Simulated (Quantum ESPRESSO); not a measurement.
# E(M) of BaVO3

Aim: the energy of BaVO3 as a function of the total spin moment of its primitive cell.

Calculated with Quantum ESPRESSO 7.5; PBE; plane waves with GBRV 1.5 PBE potentials, no spin-orbit coupling.

### Step 1. The starting structure

It takes space group Pm-3m (No. 221, cubic). The conventional cell has a = 3.982 Å, b = 3.982 Å, c = 3.982 Å, α = 90.00°, β = 90.00°, γ = 90.00°. Nearest to Ba lie 12 O at 2.82 Å. V has 6 O at 1.99 Å nearest. O has 2 V at 1.99 Å and 4 Ba at 2.82 Å nearest. Farther neighbours and most contacts between anions are not listed.

The cell comes from Materials Project 2023-11-01, a database of computed structures, and need not be the stable phase.

### Step 2. No moment imposed

ASE passes magmoms on as starting_magnetization. pw.x reads values of 1 or more as Bohr magnetons; where all are smaller, it reads them as fractions of the valence charge.

Contents of pw.py:

```python
from ase import Atoms
from ase.calculators.espresso import Espresso, EspressoProfile

atoms = Atoms(['Ba', 'V', 'O', 'O', 'O'],
    cell=[[3.982485, 0.0, 0.0],
         [0.0, 3.982485, 0.0],
         [0.0, 0.0, 3.982485]],
    scaled_positions=[[0.0, 0.0, 0.0],
         [0.5, 0.5, 0.5],
         [0.5, 0.0, 0.5],
         [0.0, 0.5, 0.5],
         [0.5, 0.5, 0.0]],
    pbc=True,
    magmoms=[0.0, 2.0, 0.0, 0.0, 0.0])
input_data = {
    'control': {'calculation': 'scf', 'prefix': 'pwscf', 'outdir': './tmp', 'disk_io': 'nowf'},
    'system': {'ecutwfc': 40.0, 'ecutrho': 280.0, 'nbnd': 31, 'occupations': 'smearing', 'smearing': 'fd', 'degauss': 0.00367493, 'nspin': 2},
    'electrons': {'conv_thr': 1e-08, 'electron_maxstep': 150, 'mixing_beta': 0.3},
}
atoms.calc = Espresso(
    profile=EspressoProfile(command='mpirun -n 2 pw.x -nk 2', pseudo_dir='pseudo'),
    pseudopotentials={'O': 'o_pbe_v1.2.uspp.F.UPF', 'Ba': 'ba_pbe_v1.uspp.F.UPF', 'V': 'v_pbe_v1.4.uspp.F.UPF'},
    input_data=input_data,
    kpts=(6, 6, 6),
    koffset=(0, 0, 0))
atoms.get_potential_energy()
energy = atoms.calc.results['free_energy']
print(f'free energy: {energy:.6f} eV')
print('site moments (muB):', atoms.get_magnetic_moments().round(3))
```

Contents of espresso.pwi:

```
&CONTROL
   calculation      = 'scf'
   outdir           = './tmp'
   prefix           = 'pwscf'
   disk_io          = 'nowf'
   pseudo_dir       = 'pseudo'
/
&SYSTEM
   nbnd             = 31
   ecutwfc          = 40.0
   ecutrho          = 280.0
   occupations      = 'smearing'
   degauss          = 0.00367493
   smearing         = 'fd'
   nspin            = 2
   starting_magnetization(1) = 0.0
   starting_magnetization(2) = 2.0
   starting_magnetization(3) = 0.0
   ntyp             = 3
   nat              = 5
   ibrav            = 0
/
&ELECTRONS
   electron_maxstep = 150
   conv_thr         = 1e-08
   mixing_beta      = 0.3
/
&IONS
/
&CELL
/
&FCP
/
&RISM
/
ATOMIC_SPECIES
Ba  137.327 ba_pbe_v1.uspp.F.UPF
V  50.9415 v_pbe_v1.4.uspp.F.UPF
O  15.999 o_pbe_v1.2.uspp.F.UPF

K_POINTS automatic
6 6 6  0 0 0

CELL_PARAMETERS angstrom
3.98248500000000 0.00000000000000 0.00000000000000
0.00000000000000 3.98248500000000 0.00000000000000
0.00000000000000 0.00000000000000 3.98248500000000

ATOMIC_POSITIONS angstrom
Ba  0.0000000000 0.0000000000 0.0000000000  
V  1.9912425000 1.9912425000 1.9912425000  
O  1.9912425000 0.0000000000 1.9912425000  
O  0.0000000000 1.9912425000 1.9912425000  
O  1.9912425000 1.9912425000 0.0000000000
```

Run with:

```console
$ OMP_NUM_THREADS=1 python3 pw.py > pw.log
```

The program printed:

```text
free energy: -4255.716927 eV
site moments (muB): [-0.     0.413 -0.012 -0.012 -0.012]

--- espresso.pwo ---
Program PWSCF v.7.5 starts

Warning: card &CELL ignored
Warning: card &FCP ignored
Warning: card &RISM ignored

     Message from routine setup:
     using ibrav=0 with symmetry is DISCOURAGED, use correct ibrav instead

     K-points division:     npool     =       2
     Subspace diagonalization in iterative solution of the eigenvalue problem:

     G-vector sticks info
     --------------------
     sticks:   dense  smooth     PW     G-vecs:    dense   smooth      PW
     Sum        1265     725    221                33641    14531    2517

     Using Slab Decomposition

     bravais-lattice index     =            0
     lattice parameter (alat)  =       7.5258  a.u.
     unit-cell volume          =     426.2448 (a.u.)^3
     number of atoms/cell      =            5
     number of atomic types    =            3
     number of electrons       =        41.00
     number of Kohn-Sham states=           31
     kinetic-energy cutoff     =      40.0000  Ry
     charge density cutoff     =     280.0000  Ry
     scf convergence threshold =      1.0E-08
     mixing beta               =       0.3000
     number of iterations used =            8  plain     mixing
     Exchange-correlation= SLA  PW   PBE  PBE
                           (   1   4   3   4   0   0   0)

     celldm(1)=   7.525806  celldm(2)=   0.000000  celldm(3)=   0.000000
     celldm(4)=   0.000000  celldm(5)=   0.000000  celldm(6)=   0.000000

     crystal axes: (cart. coord. in units of alat)
               a(1) = (   1.000000   0.000000   0.000000 )
               a(2) = (   0.000000   1.000000   0.000000 )
               a(3) = (   0.000000   0.000000   1.000000 )

     reciprocal axes: (cart. coord. in units 2 pi/alat)
               b(1) = (  1.000000  0.000000  0.000000 )
               b(2) = (  0.000000  1.000000  0.000000 )
               b(3) = (  0.000000  0.000000  1.000000 )

     PseudoPot. # 1 for Ba read from file:
     ba_pbe_v1.uspp.F.UPF
     Pseudo is Ultrasoft + core correction, Zval = 10.0
     Generated by new atomic code, or converted to UPF format
     Using radial grid of  907 points,  7 beta functions with:
                l(1) =   0
                l(2) =   0
                l(3) =   1
                l(4) =   1
                l(5) =   2
                l(6) =   2
                l(7) =   3
     Q(r) pseudized with  6 coefficients,  rinner =    1.700   1.700   1.700
                                                       1.700   1.700   1.700
                                                       1.700

     PseudoPot. # 2 for V  read from file:
     v_pbe_v1.4.uspp.F.UPF
     Pseudo is Ultrasoft + core correction, Zval = 13.0
     Generated by new atomic code, or converted to UPF format
     Using radial grid of  853 points,  6 beta functions with:
                l(1) =   0
                l(2) =   0
                l(3) =   1
                l(4) =   1
                l(5) =   2
                l(6) =   2
     Q(r) pseudized with  8 coefficients,  rinner =    1.100   1.100   1.100
                                                       1.100   1.100

     PseudoPot. # 3 for O  read from file:
     o_pbe_v1.2.uspp.F.UPF
     Pseudo is Ultrasoft + core correction, Zval =  6.0
     Generated by new atomic code, or converted to UPF format
     Using radial grid of  737 points,  5 beta functions with:
                l(1) =   0
                l(2) =   0
                l(3) =   1
                l(4) =   1
                l(5) =   2
     Q(r) pseudized with  8 coefficients,  rinner =    0.900   0.900   0.900
                                                       0.900   0.900

     atomic species   valence    mass     pseudopotential
     Ba               10.00   137.32700     Ba( 1.00)
     V                13.00    50.94150     V ( 1.00)
     O                 6.00    15.99900     O ( 1.00)

     Starting magnetic structure
     atomic species   magnetization
     Ba              0.000
     V               0.154
     O               0.000

     48 Sym. Ops., with inversion, found

   Cartesian axes

     site n.     atom                  positions (alat units)
         1        Ba     tau(   1) = (   0.0000000   0.0000000   0.0000000  )
         2        V      tau(   2) = (   0.5000000   0.5000000   0.5000000  )
         3        O      tau(   3) = (   0.5000000   0.0000000   0.5000000  )
         4        O      tau(   4) = (   0.0000000   0.5000000   0.5000000  )
         5        O      tau(   5) = (   0.5000000   0.5000000   0.0000000  )

     number of k points=    20  Fermi-Dirac smearing, width (Ry)=  0.0037
                       cart. coord. in units 2pi/alat
        k(    1) = (   0.0000000   0.0000000   0.0000000), wk =   0.0046296
        k(    2) = (   0.0000000   0.0000000   0.1666667), wk =   0.0277778
        k(    3) = (   0.0000000   0.0000000   0.3333333), wk =   0.0277778
        k(    4) = (   0.0000000   0.0000000  -0.5000000), wk =   0.0138889
        k(    5) = (   0.0000000   0.1666667   0.1666667), wk =   0.0555556
        [... 15 further k-points ...]

     Dense  grid:    33641 G-vectors     FFT dimensions: (  45,  45,  45)

     Smooth grid:    14531 G-vectors     FFT dimensions: (  32,  32,  32)

     Check: negative core charge=   -0.000003
     Generating pointlists ...
     new r_m :   0.2917 (alat units)  2.1951 (a.u.) for type    1
     new r_m :   0.2063 (alat units)  1.5522 (a.u.) for type    2
     new r_m :   0.2063 (alat units)  1.5522 (a.u.) for type    3

     Initial potential from superposition of free atoms

     starting charge      40.9838, renormalised to      41.0000

     negative rho (up, down):  4.662E-02 4.674E-02
     Starting wfcs are   35 randomized atomic wfcs

     Self-consistent Calculation

     iteration #  1     ecut=    40.00 Ry     beta= 0.30
     Davidson diagonalization with overlap
     ethr =  1.00E-02,  avg # of iterations =  3.0

     negative rho (up, down):  4.566E-02 4.583E-02

     total energy              =    -312.29968442 Ry
     estimated scf accuracy    <       2.01922458 Ry

     total magnetization       =     1.00 Bohr mag/cell
     absolute magnetization    =     1.10 Bohr mag/cell

     iteration #  2     ecut=    40.00 Ry     beta= 0.30
     Davidson diagonalization with overlap
     ethr =  4.92E-03,  avg # of iterations =  2.0

     negative rho (up, down):  4.516E-02 4.535E-02

     total energy              =    -312.56567870 Ry
     estimated scf accuracy    <       1.05612382 Ry

     total magnetization       =     0.83 Bohr mag/cell
     absolute magnetization    =     1.41 Bohr mag/cell

     iteration #  3     ecut=    40.00 Ry     beta= 0.30
     Davidson diagonalization with overlap
     ethr =  2.58E-03,  avg # of iterations =  1.8

     negative rho (up, down):  4.450E-02 4.515E-02

     total energy              =    -312.77085149 Ry
     estimated scf accuracy    <       0.16428504 Ry

     total magnetization       =     0.97 Bohr mag/cell
     absolute magnetization    =     1.17 Bohr mag/cell

     [... further iterations left out ...]

     iteration # 16     ecut=    40.00 Ry     beta= 0.30
     Davidson diagonalization with overlap
     ethr =  3.53E-09,  avg # of iterations =  1.0

     negative rho (up, down):  4.289E-02 4.348E-02

     total energy              =    -312.78944994 Ry
     estimated scf accuracy    <       0.00000057 Ry

     total magnetization       =     0.50 Bohr mag/cell
     absolute magnetization    =     0.59 Bohr mag/cell

     iteration # 17     ecut=    40.00 Ry     beta= 0.30
     Davidson diagonalization with overlap
     ethr =  1.40E-09,  avg # of iterations =  2.3

     negative rho (up, down):  4.289E-02 4.348E-02

     total energy              =    -312.78945210 Ry
     estimated scf accuracy    <       0.00000015 Ry

     total magnetization       =     0.50 Bohr mag/cell
     absolute magnetization    =     0.58 Bohr mag/cell

     iteration # 18     ecut=    40.00 Ry     beta= 0.30
     Davidson diagonalization with overlap
     ethr =  3.61E-10,  avg # of iterations =  1.1

     negative rho (up, down):  4.289E-02 4.349E-02

     total energy              =    -312.78945217 Ry
     estimated scf accuracy    <       0.00000008 Ry

     total magnetization       =     0.50 Bohr mag/cell
     absolute magnetization    =     0.58 Bohr mag/cell

     iteration # 19     ecut=    40.00 Ry     beta= 0.30
     Davidson diagonalization with overlap
     ethr =  1.96E-10,  avg # of iterations =  2.0

     negative rho (up, down):  4.289E-02 4.349E-02

     Magnetic moment per site  (integrated on atomic sphere of radius R)
     atom   1 (R=0.292)  charge=  6.8447  magn= -0.0000
     atom   2 (R=0.206)  charge=  9.6920  magn=  0.4131
     atom   3 (R=0.206)  charge=  5.4455  magn= -0.0123
     atom   4 (R=0.206)  charge=  5.4455  magn= -0.0123
     atom   5 (R=0.206)  charge=  5.4455  magn= -0.0123

     End of self-consistent calculation

     [... lines left out ...]
     the Fermi energy is    12.2413 ev

!    total energy              =    -312.78945227 Ry
     estimated scf accuracy    <          7.4E-10 Ry
     smearing contrib. (-TS)   =      -0.00099323 Ry
     internal energy E=F+TS    =    -312.78845904 Ry

     The total energy is F=E-TS. E is the sum of the following terms:
     one-electron contribution =     -94.84588037 Ry
     hartree contribution      =      71.78611120 Ry
     xc contribution           =     -69.34123438 Ry
     ewald contribution        =    -220.38745549 Ry

     total magnetization       =     0.50 Bohr mag/cell
     absolute magnetization    =     0.58 Bohr mag/cell

     convergence has been achieved in  19 iterations

=------------------------------------------------------------------------------=
   JOB DONE.
=------------------------------------------------------------------------------=
```

Wall time 19 s (2 MPI ranks of AMD EPYC 9R45, shared host); peak memory 0.51 GiB; 37 s of CPU time.

Spin moment in the atom's sphere by atom:

```csv
atom,spin moment in the atom's sphere (μB)
Ba1,0.000
V2,0.413
O3,-0.012
O4,-0.012
O5,-0.012
```

Read from the output:

```yaml
smearing_term_ts: 0.01351 eV
magnetization: 0.498 μB
absolute_magnetization: 0.58 μB
final_state: ferromagnetic
```

### Step 3. Moment fixed at 0 μB

The two spin channels are filled to separate Fermi energies, so that the total moment meets the target. Half of the up one less the down one is the slope dE/dM.

Changes to pw.py since step 2:

```diff
@@ -13,6 +13,6 @@
     pbc=True,
-    magmoms=[0.0, 2.0, 0.0, 0.0, 0.0])
+    magmoms=[0.0, 0.1, 0.0, 0.0, 0.0])
 input_data = {
     'control': {'calculation': 'scf', 'prefix': 'pwscf', 'outdir': './tmp', 'disk_io': 'nowf'},
-    'system': {'ecutwfc': 40.0, 'ecutrho': 280.0, 'nbnd': 31, 'occupations': 'smearing', 'smearing': 'fd', 'degauss': 0.00367493, 'nspin': 2},
+    'system': {'ecutwfc': 40.0, 'ecutrho': 280.0, 'nbnd': 30, 'occupations': 'smearing', 'smearing': 'fd', 'degauss': 0.00367493, 'nspin': 2, 'tot_magnetization': 0.0},
     'electrons': {'conv_thr': 1e-08, 'electron_maxstep': 150, 'mixing_beta': 0.3},
```

Run with:

```console
$ OMP_NUM_THREADS=1 python3 pw.py > pw.log
```

The program printed:

```text
     [... lines left out ...]
free energy: -4255.708435 eV
site moments (muB): [ 0. -0. -0. -0. -0.]
--- espresso.pwo ---
Program PWSCF v.7.5 starts
     [... lines left out ...]
     number of atoms/cell      =            5
     [... lines left out ...]
     number of electrons       =        41.00 (up:  20.50, down:  20.50)
     number of Kohn-Sham states=           30
     kinetic-energy cutoff     =      40.0000  Ry
     charge density cutoff     =     280.0000  Ry
     scf convergence threshold =      1.0E-08
     [... lines left out ...]
     48 Sym. Ops., with inversion, found
     [... lines left out ...]
     number of k points=    20  Fermi-Dirac smearing, width (Ry)=  0.0037
     [... lines left out ...]
     iteration # 12     ecut=    40.00 Ry     beta= 0.30
     [... lines left out ...]
     Magnetic moment per site  (integrated on atomic sphere of radius R)
     atom   1 (R=0.292)  charge=  6.8444  magn=  0.0000
     atom   2 (R=0.206)  charge=  9.6914  magn= -0.0000
     atom   3 (R=0.206)  charge=  5.4448  magn= -0.0000
     atom   4 (R=0.206)  charge=  5.4448  magn= -0.0000
     atom   5 (R=0.206)  charge=  5.4448  magn= -0.0000
     [... lines left out ...]
     the spin up/dw Fermi energies are    12.1948   12.1947 ev
!    total energy              =    -312.78882811 Ry
     estimated scf accuracy    <          9.9E-09 Ry
     smearing contrib. (-TS)   =      -0.00139290 Ry
     [... lines left out ...]
     total magnetization       =    -0.00 Bohr mag/cell
     absolute magnetization    =     0.00 Bohr mag/cell
     convergence has been achieved in  12 iterations
```

Wall time 12 s (2 MPI ranks); peak memory 0.43 GiB.

This step gave:

| Quantity | Value |
| --- | --- |
| magnetization | 0 μB |
| absolute magnetization | 0 μB |
| half the difference of the two Fermi energies | 0 meV |
| largest moment | 0 μB |

### Step 4. Moment fixed at 0.137 μB

Changes to pw.py since step 3:

```diff
@@ -13,6 +13,6 @@
     pbc=True,
-    magmoms=[0.0, 0.1, 0.0, 0.0, 0.0])
+    magmoms=[0.0, 0.137, 0.0, 0.0, 0.0])
 input_data = {
     'control': {'calculation': 'scf', 'prefix': 'pwscf', 'outdir': './tmp', 'disk_io': 'nowf'},
-    'system': {'ecutwfc': 40.0, 'ecutrho': 280.0, 'nbnd': 30, 'occupations': 'smearing', 'smearing': 'fd', 'degauss': 0.00367493, 'nspin': 2, 'tot_magnetization': 0.0},
+    'system': {'ecutwfc': 40.0, 'ecutrho': 280.0, 'nbnd': 30, 'occupations': 'smearing', 'smearing': 'fd', 'degauss': 0.00367493, 'nspin': 2, 'tot_magnetization': 0.137},
     'electrons': {'conv_thr': 1e-08, 'electron_maxstep': 150, 'mixing_beta': 0.3},
```

Run with:

```console
$ OMP_NUM_THREADS=1 python3 pw.py > pw.log
```

The program printed:

```text
     [... lines left out ...]
free energy: -4255.709148 eV
site moments (muB): [ 0.     0.114 -0.004 -0.004 -0.004]
--- espresso.pwo ---
Program PWSCF v.7.5 starts
     [... lines left out ...]
     number of atoms/cell      =            5
     [... lines left out ...]
     number of electrons       =        41.00 (up:  20.57, down:  20.43)
     number of Kohn-Sham states=           30
     kinetic-energy cutoff     =      40.0000  Ry
     charge density cutoff     =     280.0000  Ry
     scf convergence threshold =      1.0E-08
     [... lines left out ...]
     48 Sym. Ops., with inversion, found
     [... lines left out ...]
     number of k points=    20  Fermi-Dirac smearing, width (Ry)=  0.0037
     [... lines left out ...]
     iteration # 14     ecut=    40.00 Ry     beta= 0.30
     [... lines left out ...]
     Magnetic moment per site  (integrated on atomic sphere of radius R)
     atom   1 (R=0.292)  charge=  6.8445  magn=  0.0001
     atom   2 (R=0.206)  charge=  9.6916  magn=  0.1137
     atom   3 (R=0.206)  charge=  5.4448  magn= -0.0035
     atom   4 (R=0.206)  charge=  5.4448  magn= -0.0035
     atom   5 (R=0.206)  charge=  5.4448  magn= -0.0035
     [... lines left out ...]
     the spin up/dw Fermi energies are    12.1782   12.1973 ev
!    total energy              =    -312.78888053 Ry
     estimated scf accuracy    <          9.2E-10 Ry
     smearing contrib. (-TS)   =      -0.00137021 Ry
     [... lines left out ...]
     total magnetization       =     0.14 Bohr mag/cell
     absolute magnetization    =     0.16 Bohr mag/cell
     convergence has been achieved in  14 iterations
```

The job ended after 14 s (2 MPI ranks; peak memory 0.5 GiB).

Spin moment in the atom's sphere by atom:

```csv
atom,spin moment in the atom's sphere (μB)
Ba1,0.000
V2,0.114
O3,-0.004
O4,-0.004
O5,-0.004
```

Numbers from this step:

* magnetization: 0.137 μB
* absolute magnetization: 0.16 μB
* half the difference of the two Fermi energies: -9.6 meV

(Part 1 of 2 ends here.)

[Logs and program files are shortened in this print: banners, set-up blocks, solver, clock and traceback lines can be left out without a mark of their own.]

[Logs are printed without paths, hosts, clocks, repeated set-up lines and the standing remarks that a program may print on its own settings, such as how far it seeks lower states.]

[Hosts, paths, dates, database ids (printed as entryN), source tags and the programs' standing remarks are cut or masked in the printed files.]

[Where a cell is said to come from a database of computed structures, the database is the Materials Project.]
